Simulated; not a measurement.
# EuAsPt: parallel and opposed starts

Aim: find out whether EuAsPt carries moments, and which collinear order costs least.

Method: PBE with U = 6 eV on Eu f; plane-wave spin-polarised DFT, collinear, PAW, self-consistent single point; PAW set soft_1.

The experiments to compare with:

“Complex magnetic phase diagram in noncentrosymmetric EuPtAs” (2021, arxiv:2111.03879) reports for EuPtAs, tetragonal LaPtSi-type, by isothermal magnetisation (Pb-flux-grown single crystal, field-polarised state, 2 K): moment (saturated moment per Eu, field along c above 8.2 T) 7 μB [Field-polarised saturation moment along c, not the zero-field ordered moment of the …].

This is a report of a sequence of runs, with most program output left out.

## (1) The starting structure

The structure is tetragonal, space group I4_1md (No. 109). Conventional cell: a = 4.232 Å, b = 4.232 Å, c = 14.946 Å, α = 90.00°, β = 90.00°, γ = 90.00°. Eu has 6 As at 3.23 to 3.28 Å and 6 Pt at 3.24 to 3.27 Å nearest. Nearest to As lie 3 Pt at 2.46 to 2.47 Å and 6 Eu at 3.23 to 3.28 Å. Pt has 3 As at 2.46 to 2.47 Å and 6 Eu at 3.24 to 3.27 Å nearest. Farther neighbours are not listed.

## (2) Run 1 (ferro ++)

The density is converged from the given moments; the state reached depends on that start.

All moments start parallel, the simplest order.

Input file input.yaml:

```yaml
crystal:
  lattice:
    - [-2.1158131556, 2.1158131556, 7.4732050028]
    - [2.1158131556, -2.1158131556, 7.4732050028]
    - [2.1158131556, 2.1158131556, -7.4732050028]
  atoms:
    - { symbol: Eu, position: [0.74953758, 0.74953758, 0.0], spin: 7.0 }
    - { symbol: Eu, position: [0.49953758, 0.99953758, 0.5], spin: 7.0 }
    - { symbol: As, position: [0.33150603, 0.33150603, 0.0] }
    - { symbol: As, position: [0.08150603, 0.58150603, 0.5] }
    - { symbol: Pt, position: [0.91603045, 0.41603045, 0.5] }
    - { symbol: Pt, position: [0.16603045, 0.16603045, 0.0] }
magnetization:
  spin_polarized: true
kpoints:
  mp_grid: { grid: [10, 10, 10] }
hamiltonian:
  xc: pbe
  hubbard:
    sites: [{ species: Eu, l: f, u_eff: 6.0 }]
    projectors: ortho-atomic
  pseudopotentials: { kind: paw, paw: { folder: soft_1 } }
scf:
  occupations: { method: fermi_dirac, width: 0.05 }
  lower_state_search: "off"
checkpoint:
  write: ground.run
  compress: false
  write_wavefunctions: false
  write_every: 100000
output:
  write_density: true
  write_potential: true
  elf: true
  volumetric_format: npy
```

Command:

```sh
> dft run input.yaml --threads 8 --pin off --max-ram 15360MiB --backend cpu --events-out ev --progress --plain --runs-dir out
```

Elapsed: 51 s, on 8 threads of Intel Xeon at 2.70GHz, shared host; peak memory 1.9 GiB; 5.9 min of CPU time.

Site moment by atom:

```tsv
atom	site moment (μB)
Eu1	6.90
Eu2	6.90
As3	-0.03
As4	-0.03
Pt5	-0.03
Pt6	-0.03
```

The run ends ferromagnetic, with moments up to 6.90 μB.

Spin density in the ac plane of the conventional cell at fractional y = 0.000, with atoms of Eu and As and Pt within 0.2 Å of it.

Values in e/Å³, 24 rows by 14 columns, each cell a mean:
```
 0  0  0  0  0  0  0  0  0  0  0  0  0  0
 0  0  0  0  0  0  0  0  0  0  0  0  0  0
 0  0  0  0  0  0  0  0  0  0  0  0  0  0
 0  0  0  0  0  0  0  0  0  0  0  0  0  0
 0  0  0  0  0  0  0  0  0  0  0  0  0  0
 0  0  0  0  0  0  0  0  0  0  0  0  0  0
 0  0  0  0  0  0  0  0  0  0  0  0  0  0
 0  0  0  0  0  0  0  0  0  0  0  0  0  0
 0  0  0  0  0  0  0  0  0  0  0  0  0  0
 0  0  0  0  0  0  0  0  0  0  0  0  0  0
 1  0  0  0  0  0  0  0  0  0  0  0  0  1
11  5  1  0  0  0  0  0  0  0  0  0  2  8
 7  3  1  0  0  0  0  0  0  0  0  0  2  5
 0  0  0  0  0  0  0  0  0  0  0  0  0  0
 0  0  0  0  0  0  0  0  0  0  0  0  0  0
 0  0  0  0  0  0  0  0  0  0  0  0  0  0
 0  0  0  0  0  0  1  1  0  0  0  0  0  0
 0  0  0  0  0  2  8 11  5  1  0  0  0  0
 0  0  0  0  0  2  5  7  3  1  0  0  0  0
 0  0  0  0  0  0  0  0  0  0  0  0  0  0
 0  0  0  0  0  0  0  0  0  0  0  0  0  0
 0  0  0  0  0  0  0  0  0  0  0  0  0  0
 0  0  0  0  0  0  0  0  0  0  0  0  0  0
 0  0  0  0  0  0  0  0  0  0  0  0  0  0
```
Columns run along a (4.2 Å), rows up along c (14.9 Å), edges of the conventional cell, whose origin can differ from the input's. Atoms in or near the plane, at fractional coordinates: Eu at (0.00, 0.50), Eu at (0.50, 0.25), As at (0.00, 0.08), As at (0.50, 0.83), Pt at (0.50, 0.67), Pt at (0.00, 0.92).

Valence density in the ac plane of the conventional cell at fractional y = 0.000, with atoms of Eu and As and Pt within 0.2 Å of it. It is the smooth field of the valence electrons, not physical close to the nuclei.

Values in e/Å³, 24 rows by 14 columns, each cell a mean:
```
 2  2  1  0  0  0  0  0  0  0  0  0  1  2
10  7  3  1  0  0  0  0  0  0  0  2  5  9
 8  6  3  1  1  1  1  1  1  1  1  1  4  7
 1  1  1  1  1  3 16 24  9  1  1  0  1  1
 0  0  0  0  1  2 11 16  6  1  0  0  0  0
 0  0  0  0  0  0  1  1  1  0  0  0  0  0
 0  0  0  0  0  1  2  2  2  1  0  0  0  0
 0  0  0  0  2  5  9 10  7  3  1  0  0  0
 0  0  0  0  1  4  7  8  6  3  1  0  0  0
 0  0  0  0  0  1  1  1  1  0  0  0  0  0
 2  1  1  0  0  0  0  0  0  0  0  0  1  2
12  7  3  1  0  0  0  0  0  0  0  1  4 10
 9  5  2  1  0  0  0  0  0  0  0  1  3  7
 1  1  0  0  0  0  0  0  0  0  0  0  0  1
 0  0  0  0  0  0  0  0  0  0  0  0  0  0
 0  0  0  0  0  0  0  0  0  0  0  0  0  0
 0  0  0  0  0  1  2  2  1  1  0  0  0  0
 0  0  0  0  1  4 10 13  7  3  1  0  0  0
 0  0  0  0  1  3  7  9  5  2  1  0  0  0
 0  0  0  0  0  0  1  1  1  0  0  0  0  0
 1  1  0  0  0  0  0  0  0  0  0  0  0  1
24  9  1  0  0  0  0  0  0  0  0  1  3 16
16  6  1  0  0  0  0  0  0  0  0  1  2 11
 1  1  0  0  0  0  0  0  0  0  0  0  0  1
```
Columns run along a (4.2 Å), rows up along c (14.9 Å), edges of the conventional cell, whose origin can differ from the input's. Atoms in or near the plane, at fractional coordinates: Eu at (0.00, 0.50), Eu at (0.50, 0.25), As at (0.00, 0.08), As at (0.50, 0.83), Pt at (0.50, 0.67), Pt at (0.00, 0.92).

ELF in the ac plane of the conventional cell at fractional y = 0.000, with atoms of Eu and As and Pt within 0.2 Å of it. It is the smooth field of the valence electrons, not physical close to the nuclei.

Ten even steps from '_' (0.05) to '@' (0.72), each cell a mean:
```
++++====--::..__..--======++
%%##**==============--++####
####++==**##########++==**##
======**%%++::..--####++====
----==**##**--::==####++==--
__..::==++**********++--..__
__..::--====++++++====--::__
..::====++####%%##**++==--..
__::--==++########**++==--..
......::--==========--::....
%%##++::..::----::....--**%%
--%%@@**..__________--%%@@++
**@@@@**..__________--%%@@##
**++--..______________::==**
____________________________
....__________..__________..
..____..--**%%%%##++::______
______==@@@@++--%%@@##..____
______--##@@##**%%@@++..____
==--::..::==****++--....::--
**####**==..____..::++######
..--##@@@@**::..--##@@@@**::
::++%%@@%%++....--##@@@@**--
########++::____..==**######
```
Columns run along a (4.2 Å), rows up along c (14.9 Å), edges of the conventional cell, whose origin can differ from the input's. Atoms in or near the plane, at fractional coordinates: Eu at (0.00, 0.50), Eu at (0.50, 0.25), As at (0.00, 0.08), As at (0.50, 0.83), Pt at (0.50, 0.67), Pt at (0.00, 0.92).

## (3) Run 2 (antiferro +−)

Opposed moments come next; the k mesh has the same density, so that energies compare.

input.yaml: that of step 2 with these lines changed.

```diff
@@ -7,3 +7,3 @@
     - { symbol: Eu, position: [0.74953758, 0.74953758, 0.0], spin: 7.0 }
-    - { symbol: Eu, position: [0.49953758, 0.99953758, 0.5], spin: 7.0 }
+    - { symbol: Eu, position: [0.49953758, 0.99953758, 0.5], spin: -7.0 }
     - { symbol: As, position: [0.33150603, 0.33150603, 0.0] }
@@ -30,6 +30 @@
   write_every: 100000
-output:
-  write_density: true
-  write_potential: true
-  elf: true
-  volumetric_format: npy
```

The job ended after 90 s (8 threads; peak memory 2.8 GiB; 11 min of CPU time).

Site moment by atom:

```tsv
atom	site moment (μB)
Eu1	6.90
Eu2	-6.90
As3	-0.01
As4	0.01
Pt5	0.01
Pt6	-0.01
```

The run ends antiferromagnetic, with moments up to 6.90 μB, 0.101 meV an atom below the first run in free energy.

## (4) Run 3 (antiferro q=(1/2,1/2,1/2) +−+−)

Wavevectors q are in fractions of the reciprocal vectors of the first cell as typed.

The cell is doubled to 12 atoms to hold this order.

input.yaml, the sections that differ from step 3:

```yaml
crystal:
  lattice:
    - [-4.2316263112, 4.2316263112, 14.9464100056]
    - [0.0, 0.0, 14.9464100056]
    - [0.0, 4.2316263112, 0.0]
  atoms:
    - { symbol: Eu, position: [0.0, 0.74953758, 0.0], spin: 7.0 }
    - { symbol: Eu, position: [0.5, 0.74953758, 0.0], spin: -7.0 }
    - { symbol: Eu, position: [0.5, 0.99953758, 0.5], spin: 7.0 }
    - { symbol: Eu, position: [0.0, 0.99953758, 0.5], spin: -7.0 }
    - { symbol: As, position: [0.0, 0.33150603, 0.0] }
    - { symbol: As, position: [0.5, 0.33150603, 0.0] }
    - { symbol: As, position: [0.5, 0.58150603, 0.5] }
    - { symbol: As, position: [0.0, 0.58150603, 0.5] }
    - { symbol: Pt, position: [0.0, 0.41603045, 0.5] }
    - { symbol: Pt, position: [0.5, 0.41603045, 0.5] }
    - { symbol: Pt, position: [0.0, 0.16603045, 0.0] }
    - { symbol: Pt, position: [0.5, 0.16603045, 0.0] }
kpoints:
  mp_grid: { grid: [5, 10, 10] }
# magnetization, hamiltonian, scf, checkpoint: as in step 3
```

Elapsed: 2 min, on 8 threads; peak memory 5.9 GiB.

Site moment by atom:

```tsv
atom	site moment (μB)
Eu1	6.90
Eu2	-6.90
Eu3	6.90
Eu4	-6.90
As5	0.01
As6	-0.01
As7	0.03
As8	-0.03
Pt9	-0.01
Pt10	0.01
Pt11	0.04
Pt12	-0.04
```

The run ends antiferromagnetic, with moments up to 6.90 μB.

## (5) Order 4, typed as antiferro q=(0,1/2,0) +−+−

A self-consistent run from these starting moments shows which magnetic state they lead to.

This order needs a doubled cell of 12 atoms.

This run holds the same structure in another cell (a 16.100 → 8.050 Å, b 14.946 → 16.100 Å, c 4.232 → 8.050 Å, α 90.0 → 149.5°, β 74.8 → 149.5°, γ 21.8 → 43.6°).

input.yaml, the sections that differ from step 4:

```yaml
crystal:
  lattice:
    - [-2.1158131556, 2.1158131556, 7.4732050028]
    - [4.2316263112, -4.2316263112, 14.9464100056]
    - [2.1158131556, 2.1158131556, -7.4732050028]
  atoms:
    - { symbol: Eu, position: [0.74953758, 0.37476879, 0.0], spin: 7.0 }
    - { symbol: Eu, position: [0.74953758, 0.87476879, 0.0], spin: -7.0 }
    - { symbol: Eu, position: [0.49953758, 0.49976879, 0.5], spin: 7.0 }
    - { symbol: Eu, position: [0.49953758, 0.99976879, 0.5], spin: -7.0 }
    - { symbol: As, position: [0.33150603, 0.165753015, 0.0] }
    - { symbol: As, position: [0.33150603, 0.665753015, 0.0] }
    - { symbol: As, position: [0.08150603, 0.290753015, 0.5] }
    - { symbol: As, position: [0.08150603, 0.790753015, 0.5] }
    - { symbol: Pt, position: [0.91603045, 0.208015225, 0.5] }
    - { symbol: Pt, position: [0.91603045, 0.708015225, 0.5] }
    - { symbol: Pt, position: [0.16603045, 0.083015225, 0.0] }
    - { symbol: Pt, position: [0.16603045, 0.583015225, 0.0] }
kpoints:
  mp_grid: { grid: [10, 5, 10] }
# magnetization, hamiltonian, scf, checkpoint: as in step 4
```

Elapsed: 2.1 min, on 8 threads; peak memory 7.2 GiB; 16 min of CPU time.

The run ends antiferromagnetic, with moments up to 6.90 μB, 0.457 meV an atom below the first run in free energy.

## (6) Run 5 (antiferro q=(0,1/2,0) +−−+)

This order needs a doubled cell of 12 atoms.

input.yaml: that of step 5 with these lines changed.

```diff
@@ -8,4 +8,4 @@
     - { symbol: Eu, position: [0.74953758, 0.87476879, 0.0], spin: -7.0 }
-    - { symbol: Eu, position: [0.49953758, 0.49976879, 0.5], spin: 7.0 }
-    - { symbol: Eu, position: [0.49953758, 0.99976879, 0.5], spin: -7.0 }
+    - { symbol: Eu, position: [0.49953758, 0.49976879, 0.5], spin: -7.0 }
+    - { symbol: Eu, position: [0.49953758, 0.99976879, 0.5], spin: 7.0 }
     - { symbol: As, position: [0.33150603, 0.165753015, 0.0] }
```

Elapsed: 1.9 min, on 8 threads; peak memory 7.2 GiB.

The run ends antiferromagnetic, with moments up to 6.90 μB, 0.583 meV an atom below the first run in free energy.

## (7) Start 6: antiferro q=(0,0,1/2) +−+−

The cell is doubled to 12 atoms to hold this order.

This run holds the same structure in another cell (b 16.100 → 8.050 Å, c 8.050 → 16.100 Å).

input.yaml, the sections that differ from step 6:

```yaml
crystal:
  lattice:
    - [-2.1158131556, 2.1158131556, 7.4732050028]
    - [2.1158131556, -2.1158131556, 7.4732050028]
    - [4.2316263112, 4.2316263112, -14.9464100056]
  atoms:
    - { symbol: Eu, position: [0.74953758, 0.74953758, 0.0], spin: 7.0 }
    - { symbol: Eu, position: [0.74953758, 0.74953758, 0.5], spin: -7.0 }
    - { symbol: Eu, position: [0.49953758, 0.99953758, 0.25], spin: 7.0 }
    - { symbol: Eu, position: [0.49953758, 0.99953758, 0.75], spin: -7.0 }
    - { symbol: As, position: [0.33150603, 0.33150603, 0.0] }
    - { symbol: As, position: [0.33150603, 0.33150603, 0.5] }
    - { symbol: As, position: [0.08150603, 0.58150603, 0.25] }
    - { symbol: As, position: [0.08150603, 0.58150603, 0.75] }
    - { symbol: Pt, position: [0.91603045, 0.41603045, 0.25] }
    - { symbol: Pt, position: [0.91603045, 0.41603045, 0.75] }
    - { symbol: Pt, position: [0.16603045, 0.16603045, 0.0] }
    - { symbol: Pt, position: [0.16603045, 0.16603045, 0.5] }
kpoints:
  mp_grid: { grid: [10, 10, 5] }
# magnetization, hamiltonian, scf, checkpoint: as in step 6
```

It took 2.5 min on 8 threads; peak memory 8 GiB.

The run ends antiferromagnetic, with moments up to 6.90 μB, 0.222 meV an atom below the first run in free energy.

## (8) The states side by side

Lowest of the starts tried; no proof of the ground state. Ranking, by row:

```tsv
typed order	final state	order kept	energy over the lowest (meV an atom)	energy (meV a magnetic atom)	largest moment (μB)	net moment (μB a cell)	atoms
antiferro q=(0,1/2,0) +--+	antiferromagnetic	yes	0	0	6.902	0	12
antiferro q=(0,1/2,0) +-+-	antiferromagnetic	yes	0.126	0.379	6.903	0	12
antiferro q=(0,0,1/2) +-+-	antiferromagnetic	yes	0.361	1.084	6.901	0	12
antiferro +-	antiferromagnetic	yes	0.482	1.446	6.9	0	6
antiferro q=(1/2,1/2,1/2) +-+-	antiferromagnetic	yes	0.541	1.623	6.899	0	12
ferro ++	ferromagnetic	yes	0.583	1.749	6.897	13.98	6
```

## (9) Outcome

| Property | Result |
| --- | --- |
| lowest state found | antiferromagnetic (typed antiferro q=(0,1/2,0) +−−+) |
| largest site moment in that state | 6.90 μB |
| net moment a cell in that state | 0 μB |
| next state | antiferromagnetic, 0.379 meV a magnetic atom higher |

**Reading.** Of the runs that finished, the antiferromagnetic state from the start «antiferro q=(0,1/2,0) +−−+» lies lowest, with moments up to 6.90 μB, 0.38 meV a magnetic atom below the next, another antiferromagnetic state. The two lowest states lie so close that the mesh, the functional or spin–orbit coupling could swap them. The moments on Eu change by no more than 1 % between the orders, so they keep their size.

To bear in mind: Only free energies at a smearing of 0.05 eV are compared; with states at the Fermi level the differences shift at zero width. Only 6 distinct end states were reached, which is no proof of the ground state: further patterns and wavevectors are not in the ranking. Computed site moments are spin alone, and a bulk measurement is set against the net moment of the parallel state; measured ones hold the orbital part as well. The cell is a computed entry of a database, at its computed volume; whether it is the phase that this substance takes at low temperature was not checked, so the results belong to this structure alone. The program's own search for lower states was off in the run that this rests on. The 4f shell is half filled, so it carries no orbital moment to first order.

Comparison with the measured values:

```
                                     quantity  measured  PBE with U = 6 eV on Eu f
moment (net of the parallel state, a Eu) (μB)         7              6.99 (-0.1 %)
```

Measured values from arxiv:2111.03879 (2021).

Verdict: The moment is off by -0.1 %. No cell relaxation is part of this session.

[Logs and program files are shortened in this print: banners, set-up blocks, solver, clock and traceback lines can be left out without a mark of their own.]

[Logs are printed without paths, hosts, clocks, repeated set-up lines and the standing remarks that a program may print on its own settings, such as how far it seeks lower states.]

[Hosts, paths, dates, database ids (printed as entryN), source tags and the programs' standing remarks are cut or masked in the printed files.]

[Where a cell is said to come from a database of computed structures, the database is the Materials Project.]
